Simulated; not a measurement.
# Functionals, potentials and the resistivity of TiSe2 (P-3m1), part 3 of 4

Each step names its level of theory.

So far, coupling constant λ: step 4 (resistivity: LDA at its own relaxed cell) 0.383. Also resistivity at 300 K (μΩ cm): step 4 60.5.

## Step 5: Tight relaxation (PBEsol, PAW)

The cell is relaxed at this level, with tight thresholds.

This step: DFT PBEsol, scalar-relativistic, plane waves, PAW.

The input, input.yaml:

```yaml
crystal:
  lattice:
    - [3.5427033391, 0.0, 0.0]
    - [-1.7713516695, 3.0680710897, 0.0]
    - [0.0, 0.0, 6.7262013188]
  atoms:
    - { symbol: Ti, position: [0.0, 0.0, 0.0] }
    - { symbol: Se, position: [0.3333333333, 0.6666666667, 0.2299058355] }
    - { symbol: Se, position: [0.6666666667, 0.3333333333, 0.7700941645] }
kpoints:
  mp_grid: { grid: [9, 9, 4] }
hamiltonian:
  xc: pbesol
scf:
  occupations: { method: methfessel_paxton, width: 0.2 }
output:
  forces: true
  stress: true
  eigenvalues: true
relax:
  adjacent_minimum: "off"
  f_tol: 0.001
  max_steps: 60
  cell: { stress_tol: 0.01 }
```

Launch:

```console
dft run input.yaml --threads 8 --pin off --max-ram 16384MiB --backend cpu --events-out ev --progress --plain --runs-dir out
```

Numbers of over 12 decimals in the logs are rounded to 6 here.

The program printed:

```text
[the first part of the log is left out]
  E_paw        = -4757.149832  (= ΣΔE_a)
  E_vpaw       = 266.852398  (= ΣTr[D̂ρ^β])
  E_aug_tail   = -0.001084  (compensation charges beyond the density's cutoff)
  E_ewald      = -4716.168188
  E_core_change = 2.156285  (= ΣΔE_core)
  E_smearing   = 0.000987  (= −TS)
  E_closure    = 0.000000  (closes the sum)
  Σ components = -13325.747774   (vs F -13325.747774, Δ=0.00e0)
--- Forces (eV/Å), atoms counted from 1 ---
  atom   1  Ti     0.00000000     0.00000000     0.00000000
  atom   2  Se     0.00000000    -0.00000000     0.00020888
  atom   3  Se    -0.00000000     0.00000000    -0.00020888
  max |Σ_I F_I| component: 2.31e-18 eV/Å
--- Stress (GPa, compression-positive) ---
        0.003161       0.000000      -0.000000
        0.000000       0.003161       0.000000
       -0.000000      -0.000000      -0.003362
  P = ⅓ Tr σ = 0.0010 GPa (0.010 kbar)
--- Band table (eV; the first three rows and the last of 43) ---
[...]
--- Relaxed structure (9 steps of the walk, 9 accepted, 1 SCFs on fresh bases) ---
[...]
cell:  # Å, volume = 61.9182 Å³
    - [3.478362, -2.8343159561242928e-11, -9.151768569961633e-18]
    - [-1.739181, 3.012350, 2.452208997637797e-18]
    - [-1.7375611766783518e-17, -4.655781140754524e-18, 5.909327]
  atoms:
    - { symbol: Ti, position: [0, 0, 0] }
    - { symbol: Se, position: [0.333333, 0.666667, 0.260981] }
    - { symbol: Se, position: [0.666667, 0.333333, 0.739019] }
```

Run time: 8.7 s. Hardware: 8 threads of Arm Neoverse V1, shared host; peak memory 0.51 GiB; 56 s of CPU time.

The steps of the relaxation:

```tsv
step	energy less that of the first step (eV)	largest force component (eV/Å)	pressure (GPa)	volume (Å³)
1	0.0000	0.2510	-3.08	73.11
2	-0.0379	0.0917	0.81	66.85
3	-0.0521	0.0458	0.10	66.37
4	-0.0751	0.0468	-0.01	63.60
5	-0.0774	0.0268	0.68	60.65
6	-0.0820	0.0100	-0.16	62.43
7	-0.0830	0.0183	0.02	62.01
8	-0.0830	0.0014	0.00	61.93
9	-0.0830	0.0000	0.00	61.92
10	-0.0820	0.0002	0.00	61.92
```

The log counts 1 steps on a newly chosen plane-wave basis, not all of them marked here; energy and pressure can jump at such steps.

```tsv
cell as run	before	after	change
a (Å)	3.543	3.478	-1.8 %
b (Å)	3.543	3.478	-1.8 %
c (Å)	6.726	5.909	-12.1 %
volume (Å³/atom)	24.37	20.64	-15.3 %
```

The atoms that moved most (Å, as changes of fractional coordinates times the final cell):

```tsv
atom	dx	dy	dz	length
Se2	0.000	0.000	0.184	0.184
Se3	0.000	0.000	-0.184	0.184
```

The relaxed structure:

```xyz
3
Lattice="3.4784 0.0000 0.0000 -1.7392 3.0123 0.0000 0.0000 0.0000 5.9093" Properties=species:S:1:pos:R:3 pbc="T T T"
Ti    0.0000    0.0000    0.0000
Se    0.0000    2.0082    1.5422
Se    1.7392    1.0041    4.3671
```

Numbers from this step:

| Quantity | Value |
| --- | --- |
| pressure | 9.87e-4 GPa |
| volume per atom | 20.64 Å³ |

The largest force is now 2.1e-4 eV/Å and the largest stress component 0.0034 GPa, small enough for phonons.

## Step 6: Resistivity: PBEsol at its own relaxed cell

The functional sets the lattice constant, the bands and the force constants.

The input, input.yaml:

```yaml
crystal:
  lattice:
    - [3.4783619118, 0.0, 0.0]
    - [-1.7391809559, 3.0123497792, 0.0]
    - [0.0, 0.0, 5.9093268182]
  atoms:
    - { symbol: Ti, position: [0.0, 0.0, 0.0] }
    - { symbol: Se, position: [0.3333333333, 0.6666666667, 0.2609807381] }
    - { symbol: Se, position: [0.6666666667, 0.3333333333, 0.7390192619] }
kpoints:
  mp_grid: { grid: [9, 9, 4] }
hamiltonian:
  xc: pbesol
scf:
  occupations: { method: methfessel_paxton, width: 0.2 }
output:
  eigenvalues: true
phonons:
  method: dfpt
  qmesh: [3, 3, 1]
  temperatures: { t_max: 1000, t_step: 50 }
  qpath:
    path:
      - [[0.0, 0.0, 0.0], [0.5, 0.0, 0.0], [0.33333333, 0.33333333, 0.0], [0.0, 0.0, 0.0], [0.0, 0.0, 0.5], [0.5, 0.0, 0.5], [0.33333333, 0.33333333, 0.5], [0.0, 0.0, 0.5]]
      - [[0.5, 0.0, 0.5], [0.5, 0.0, 0.0]]
      - [[0.33333333, 0.33333333, 0.5], [0.33333333, 0.33333333, 0.0]]
    npoints: 10
  electrical_resistivity:
    mesh: [12, 12, 8]
    temperatures: [20.0, 50.0, 80.0, 100.0, 150.0, 200.0, 273.0, 300.0, 400.0, 500.0, 600.0, 800.0]
  superconductivity: { mesh: [12, 12, 8], eliashberg_equations: false }
```

The program printed:

```text
[...]
Crystal: 3 atoms, lattice volume = 61.918 Å³
Basis set: ecut = 420 eV, 1201 PW (Γ), exchange–correlation on 48×48×80 points (8 copies of the dense FFT grid, shifted against one another)
Bands: 27, of which v1, the nominal top of the filled ones, is band 22 counted from 1 (21 counted from 0)
Symmetry: 12 space group operations
k-points: 43 of 324
[...]
SCF iter   1: F=—  HF=-13325.750446 eV  |F-HF|=—  |Δ(HF+E_count)|=         —  Δρ=4.76e-3  dr2=1.79e-2  ethr=1.77e-3  ⟨swp⟩=5.0  Hψ=4185  notcnv=0
[...]
SCF iter   9: F=-13325.747774 eV  HF=-13325.747774 eV  |F-HF|=3.64e-12  |Δ(HF+E_count)|=  1.49e-10  S|Δr|=    0.00e0  Δρ=6.05e-8  dr2=1.13e-12  ethr=1.00e-12  ⟨swp⟩=5.4  Hψ=4646  notcnv=0
SCF 1 converged in 9 iterations: F = -13325.747774 eV  dr2 = 1.13e-12
[...]
SCF iter   1: F=—  HF=-13325.750446 eV  |F-HF|=—  |Δ(HF+E_count)|=         —  Δρ=4.76e-3  dr2=1.79e-2  ethr=1.77e-3  ⟨swp⟩=5.0  Hψ=4185  notcnv=0
[...]
SCF iter   9: F=-13325.747774 eV  HF=-13325.747774 eV  |F-HF|=1.82e-12  |Δ(HF+E_count)|=  1.49e-10  S|Δr|=    0.00e0  Δρ=6.06e-8  dr2=1.15e-12  ethr=1.00e-12  ⟨swp⟩=2.5  Hψ=2361  notcnv=0
SCF 2 converged in 9 iterations: F = -13325.747774 eV  dr2 = 1.15e-12
[...]
SCF converged after 9 iterations
[...]
Free energy (F): -13325.747774 eV
[...]
Internal energy: -13325.748761 eV  (E = F + TS)
E sigma→0 (E₀):  -13325.748020 eV
Entropy (-TS):   0.000987 eV (0.329 meV/atom)
Fermi energy:    10.252981 eV
[...]
--- Band table (eV; the first three rows and the last of 43) ---
  k-point 0: bands = [... 18 lower, 8.0230, 10.5745, 10.7974, 10.7974, 10.8645, 10.9100, 10.9100, 13.7051, ... 1 higher]
  k-point 1: bands = [... 18 lower, 8.0568, 9.0304, 10.7554, 10.7554, 10.7988, 10.7988, 11.4387, 13.9119, ... 1 higher]
  k-point 2: bands = [... 18 lower, 8.0924, 8.0924, 10.6316, 10.6316, 10.7792, 10.7792, 11.5686, 14.1147, ... 1 higher]
  k-point 42: bands = [... 18 lower, 6.3981, 6.9214, 8.1669, 8.1669, 11.5233, 11.5737, 11.5737, 13.9244, ... 1 higher]
[...]
ASR residual: 1.117e-5 → 0.000e0 eV/Å²; symmetrization residual: 1.408e-7 eV/Å²
  ASR residual per site (eV/Å²): 9.78e-6 1.12e-5 1.12e-5
  Γ frequencies (cm⁻¹): 0.00 0.00 0.00 139.72 139.72 183.37 183.37 199.94 317.51
--- Phonons (arbitrary-q DFPT): 3 irreducible q on the 3×3×1 mesh ---
[...]
interpolated dispersion: 93 rows × 9 modes
[...]
--- Electrical resistivity: potentials and phonons of a 3×3×1 supercell ---
[...]
at the Fermi level of each mesh (of a tensor a third of its trace):
[...]
12×12×8                     0.4709              2.6062    0.3949    0.4901          17.193
          6×6×4                     0.4953              2.0208    0.3206    0.4787          17.540
  resistivity on the deck's mesh, µΩ·cm:
[...]
20.00     7.7252e-2              no     6.5840e-2     6.5840e-2     1.0008e-1       1.3956e-1         9.4876e-2
     50.00      3.0034e0              no      3.0300e0      3.0300e0      2.9501e0        4.4974e0          2.9006e0
     80.00      1.0901e1              no      1.0852e1      1.0852e1      1.1001e1        1.3493e1          1.0136e1
    100.00      1.7338e1              no      1.7010e1      1.7010e1      1.7995e1        2.0264e1          1.6024e1
    150.00      3.3921e1              no      3.2458e1      3.2458e1      3.6845e1        3.7442e1          3.1228e1
    200.00      4.9713e1              no      4.7014e1      4.7014e1      5.5111e1        5.4074e1          4.5742e1
    273.00      7.0958e1              no      6.6600e1      6.6600e1      7.9673e1        7.7070e1          6.5301e1
    300.00      7.8299e1              no      7.3374e1      7.3374e1      8.8150e1        8.5201e1          7.2068e1
    400.00      1.0330e2              no      9.6433e1      9.6433e1      1.1704e2        1.1367e2          9.5128e1
    500.00      1.2517e2              no      1.1654e2      1.1654e2      1.4242e2        1.3976e2          1.1533e2
    600.00      1.4428e2              no      1.3397e2      1.3397e2      1.6491e2        1.6367e2          1.3303e2
    800.00      1.7576e2              no      1.6207e2      1.6207e2      2.0313e2        2.0588e2          1.6230e2
[...]
vibrations of 9 cells: unjudged by the run; compare a larger repeat
[...]
--- Superconductivity: potentials and phonons of a 3×3×1 supercell ---
[...]
mesh         λ    ħω_log (meV)  μ* declared at (meV)
        12×12×8    0.3949          17.193               19.500
          6×6×4    0.3206          17.540               19.801
  λ by the species' shares of the modes' patterns: Ti 0.1467, Se 0.2482
[...]
0.08      1.223         1.243             -             -             -             -              -
      0.10      0.778         0.789             -             -             -             -              -
      0.12      0.451         0.458             -             -             -             -              -
      0.13      0.329         0.334             -             -             -             -              -
      0.14      0.232         0.235             -             -             -             -              -
      0.16      0.100         0.102             -             -             -             -              -
      0.20      0.008         0.008             -             -             -             -              -
[...]
vibrations of 9 cells: unjudged by the run; compare a larger repeat
[...]
```

The job ended after 81 s (8 threads; peak memory 1.1 GiB).

This step gave:

```yaml
zero_point_energy: 0.09390 eV/cell
highest_frequency_solved_or_plainly_interpolated: 324.3 cm⁻¹
debye_temperature_second_moment: 335 K
resistivity_at_300_k: 78.3 μΩ cm, mean of the axes
coupling_constant_lambda: 0.3949
density_of_states_at_the_fermi_level: 0.4709 states/eV a spin and cell
log_mean_phonon_energy_omega_log: 17.19 meV
transport_coupling_constant_lambda_tr: 0.5648, 0.5648, 0.3407 (xx, yy, zz)
drude_plasma_energy: 2.846, 2.846, 2.044 eV (xx, yy, zz)
resistivity_times_mean_free_path: 30.84, 30.84, 48.97 × 10⁻¹⁶ Ω m² (xx, yy, zz)
second_moment_phonon_energy_omega: 19.5 meV
```

The Eliashberg function α²F has structure finer than the step of the table below, so its rows give means over 1 meV, whole bins alone (the curve runs from 0.157 to 40.1 meV). Peaks (meV: height): α²F 13.7: 0.377, 16.2: 0.514, 18.4: 0.355, 22.5: 0.301, 29.4: 0.219, 38.8: 0.0907; α²F tr 13.7: 0.462, 16.2: 0.650, 18.4: 0.463, 22.5: 0.380, 29.4: 0.364, 38.8: 0.145.

Table of Eliashberg function α²F by phonon energy; means over each step:

```tsv
phonon energy (meV)	α²F	α²F tr
1	2.4e-5	4.3e-6
2	2.5e-4	2.0e-4
3	0.00137	0.00107
4	0.00323	0.00282
5	0.00562	0.00560
6	0.00713	0.00833
7	0.00841	0.0103
8	0.0102	0.0122
9	0.0137	0.0154
10	0.0220	0.0224
11	0.0401	0.0401
12	0.0675	0.0782
13	0.188	0.235
14	0.273	0.334
15	0.212	0.251
16	0.443	0.561
17	0.297	0.356
18	0.213	0.280
19	0.281	0.330
20	0.118	0.122
21	0.123	0.141
22	0.193	0.237
23	0.112	0.120
24	0.0314	0.0297
25	0.0589	0.0495
26	0.0714	0.0789
27	0.0662	0.111
28	0.0821	0.160
29	0.157	0.258
30	0.129	0.199
31	0.0740	0.0965
32	0.0220	0.0278
33	1.8e-4	1.7e-4
34	0.00185	0.00238
35	0.0304	0.0383
36	0.0764	0.103
37	0.0685	0.0935
38	0.0676	0.102
39	0.0667	0.114
```

Resistivity, by row:

```tsv
T (K)	ρ_xx (μΩ cm)	ρ_yy	ρ_zz	ρ by Ziman's lowest order, mean	ρ by relaxation times, mean	within 2 % of the coarser mesh
20	0.06584	0.06584	0.1001	0.1396	0.09488	no
50	3.03	3.03	2.95	4.497	2.901	no
80	10.85	10.85	11	13.49	10.14	no
100	17.01	17.01	18	20.26	16.02	no
150	32.46	32.46	36.85	37.44	31.23	no
200	47.01	47.01	55.11	54.07	45.74	no
273	66.6	66.6	79.67	77.07	65.3	no
300	73.37	73.37	88.15	85.2	72.07	no
400	96.43	96.43	117	113.7	95.13	no
500	116.5	116.5	142.4	139.8	115.3	no
600	134	134	164.9	163.7	133	no
800	162.1	162.1	203.1	205.9	162.3	no
```

By its own test the run is not converged in the mesh. λ = 0.395 and 78.3 μΩ cm at 300 K, against 0.383 and 60.5 in the run with LDA at its own relaxed cell (+3.1 % and +29.5 %). The run's own test puts 63 % between its two finest meshes on the component of the resistivity at 300 K that moves most, more than that change; on the next coarser mesh the mean ρ changes by +41.3 % between the two runs, against +29.5 % on the finest. By the run's own test λ moves by 19 % between its two finest scattering meshes.

## Step 7: Coupling and resistivity: the database cell, unrelaxed

The base functional is run at the starting cell, unrelaxed, so that the lattice constant is the database's and not the functional's.

This step: DFT PBE, scalar-relativistic, plane waves, PAW.

input.yaml, the sections that differ from step 6:

```yaml
crystal:
  lattice:
    - [3.536, 0.0, 0.0]
    - [-1.768, 3.0622658278, 0.0]
    - [0.0, 0.0, 6.004]
  atoms:
    - { symbol: Ti, position: [0.0, 0.0, 0.0] }
    - { symbol: Se, position: [0.3333333333, 0.6666666667, 0.2552] }
    - { symbol: Se, position: [0.6666666667, 0.3333333333, 0.7448] }
hamiltonian:
  xc: pbe
# kpoints, scf, output, phonons: as in step 6
```

The program printed:

```text
[...]
Crystal: 3 atoms, lattice volume = 65.012 Å³
Basis set: ecut = 420 eV, 1287 PW (Γ), exchange–correlation on 48×48×90 points (8 copies of the dense FFT grid, shifted against one another)
Bands: 27, of which v1, the nominal top of the filled ones, is band 22 counted from 1 (21 counted from 0)
Symmetry: 12 space group operations
k-points: 43 of 324
[...]
SCF iter   1: F=—  HF=-13441.173660 eV  |F-HF|=—  |Δ(HF+E_count)|=         —  Δρ=2.34e-3  dr2=7.48e-3  ethr=1.77e-3  ⟨swp⟩=5.0  Hψ=4254  notcnv=0
[...]
SCF iter   9: F=-13441.173901 eV  HF=-13441.173901 eV  |F-HF|=3.64e-12  |Δ(HF+E_count)|=  6.18e-11  S|Δr|=    0.00e0  Δρ=3.28e-8  dr2=9.87e-13  ethr=1.00e-12  ⟨swp⟩=5.3  Hψ=4576  notcnv=0
SCF 1 converged in 9 iterations: F = -13441.173901 eV  dr2 = 9.87e-13
[...]
SCF iter   1: F=—  HF=-13441.173660 eV  |F-HF|=—  |Δ(HF+E_count)|=         —  Δρ=2.34e-3  dr2=7.48e-3  ethr=1.77e-3  ⟨swp⟩=5.0  Hψ=4254  notcnv=0
[...]
SCF iter   9: F=-13441.173901 eV  HF=-13441.173901 eV  |F-HF|=3.64e-12  |Δ(HF+E_count)|=  6.18e-11  S|Δr|=    0.00e0  Δρ=3.28e-8  dr2=9.80e-13  ethr=1.00e-12  ⟨swp⟩=3.0  Hψ=2493  notcnv=0
SCF 2 converged in 9 iterations: F = -13441.173901 eV  dr2 = 9.80e-13
[...]
SCF converged after 9 iterations
[...]
Free energy (F): -13441.173901 eV
[...]
Internal energy: -13441.175137 eV  (E = F + TS)
E sigma→0 (E₀):  -13441.174210 eV
Entropy (-TS):   0.001236 eV (0.412 meV/atom)
Fermi energy:    9.674086 eV
[...]
--- Band table (eV; the first three rows and the last of 43) ---
  k-point 0: bands = [... 18 lower, 7.3451, 9.8372, 10.1217, 10.1217, 10.1296, 10.1296, 10.3130, 12.9765, ... 1 higher]
  k-point 1: bands = [... 18 lower, 7.3723, 8.4850, 10.0143, 10.0143, 10.1173, 10.1173, 10.7674, 13.1395, ... 1 higher]
  k-point 2: bands = [... 18 lower, 7.4006, 7.4006, 9.9100, 9.9100, 10.1079, 10.1079, 10.8850, 13.3004, ... 1 higher]
  k-point 42: bands = [... 18 lower, 5.8564, 6.5327, 7.5786, 7.5786, 10.7739, 10.9238, 10.9238, 13.0640, ... 1 higher]
[...]
ASR residual: 7.373e-6 → 0.000e0 eV/Å²; symmetrization residual: 1.623e-7 eV/Å²
  ASR residual per site (eV/Å²): 7.37e-6 7.28e-6 7.28e-6
  Γ frequencies (cm⁻¹): 0.00 0.00 0.00 137.92 137.92 173.68 173.68 199.75 302.69
--- Phonons (arbitrary-q DFPT): 3 irreducible q on the 3×3×1 mesh ---
[...]
interpolated dispersion: 93 rows × 9 modes
[...]
--- Electrical resistivity: potentials and phonons of a 3×3×1 supercell ---
[...]
at the Fermi level of each mesh (of a tensor a third of its trace):
[...]
12×12×8                     0.4082              2.0413    0.3641    0.4720          15.859
          6×6×4                     0.5195              1.4623    0.3400    0.4879          16.062
  resistivity on the deck's mesh, µΩ·cm:
[...]
20.00     1.3810e-1              no     1.2007e-1     1.2007e-1     1.7416e-1       2.6419e-1         1.5811e-1
     50.00      5.3191e0              no      5.3160e0      5.3160e0      5.3254e0        8.0892e0          5.0495e0
     80.00      1.8072e1              no      1.7522e1      1.7522e1      1.9174e1        2.2570e1          1.6736e1
    100.00      2.7995e1              no      2.6641e1      2.6641e1      3.0703e1        3.3051e1          2.5862e1
    150.00      5.2764e1              no      4.8860e1      4.8860e1      6.0571e1        5.9034e1          4.8728e1
    200.00      7.5619e1              no      6.9381e1      6.9381e1      8.8095e1        8.3670e1          6.9889e1
    273.00      1.0520e2              no      9.6533e1      9.6533e1      1.2252e2        1.1684e2          9.7334e1
    300.00      1.1505e2              no      1.0575e2      1.0575e2      1.3365e2        1.2827e2          1.0653e2
    400.00      1.4695e2              no      1.3614e2      1.3614e2      1.6857e2        1.6686e2          1.3621e2
    500.00      1.7199e2              no      1.6039e2      1.6039e2      1.9519e2        1.9996e2          1.5957e2
    600.00      1.9141e2              no      1.7935e2      1.7935e2      2.1554e2        2.2826e2          1.7771e2
    800.00      2.1853e2              no      2.0536e2      2.0536e2      2.4488e2        2.7394e2          2.0306e2
[...]
vibrations of 9 cells: unjudged by the run; compare a larger repeat
[...]
--- Superconductivity: potentials and phonons of a 3×3×1 supercell ---
[...]
mesh         λ    ħω_log (meV)  μ* declared at (meV)
        12×12×8    0.3641          15.859               18.033
          6×6×4    0.3400          16.062               18.303
  λ by the species' shares of the modes' patterns: Ti 0.1406, Se 0.2235
[...]
0.08      0.742         0.752             -             -             -             -              -
      0.10      0.432         0.437             -             -             -             -              -
      0.12      0.222         0.225             -             -             -             -              -
      0.13      0.150         0.152             -             -             -             -              -
      0.14      0.097         0.098             -             -             -             -              -
      0.16      0.033         0.033             -             -             -             -              -
      0.20      0.001         0.001             -             -             -             -              -
[...]
vibrations of 9 cells: unjudged by the run; compare a larger repeat
[...]
```

Elapsed: 85 s, on 8 threads; peak memory 1.2 GiB.

This step gave:

```yaml
volume_per_atom: 21.67 Å³
zero_point_energy: 0.09018 eV/cell
highest_frequency_solved_or_plainly_interpolated: 311.4 cm⁻¹
debye_temperature_second_moment: 322 K
resistivity_at_300_k: 115.1 μΩ cm, mean of the axes
coupling_constant_lambda: 0.3641
density_of_states_at_the_fermi_level: 0.4082 states/eV a spin and cell
log_mean_phonon_energy_omega_log: 15.86 meV
transport_coupling_constant_lambda_tr: 0.5507, 0.5507, 0.3145 (xx, yy, zz)
drude_plasma_energy: 2.252, 2.252, 1.535 eV (xx, yy, zz)
resistivity_times_mean_free_path: 43.96, 43.96, 72.9 × 10⁻¹⁶ Ω m² (xx, yy, zz)
second_moment_phonon_energy_omega: 18.03 meV
```

Phonon-limited, linearised Boltzmann equation on a 12x12x8 mesh. Resistivity against temperature; values in μΩ cm:

```tsv
temperature (K)	along x	along z
20	0.120	0.174
50	5.32	5.33
80	17.5	19.2
100	26.6	30.7
150	48.9	60.6
200	69.4	88.1
273	96.5	122
300	106	134
400	136	169
500	160	195
600	179	216
800	205	245
```

By its own test the run is not converged in the mesh. λ = 0.364 and 115 μΩ cm at 300 K. This session holds no earlier run at the same level of theory and cell to set it against. The run's own test puts 74 % between its two finest meshes on the component of the resistivity at 300 K that moves most, so it is not converged.

(Continued in part 4 of 4.)

[Logs are printed without paths, hosts, clocks, repeated set-up lines and the standing remarks that a program may print on its own settings, such as how far it seeks lower states.]

[Hosts, paths, dates, database ids (printed as entryN), source tags and the programs' standing remarks are cut or masked in the printed files.]
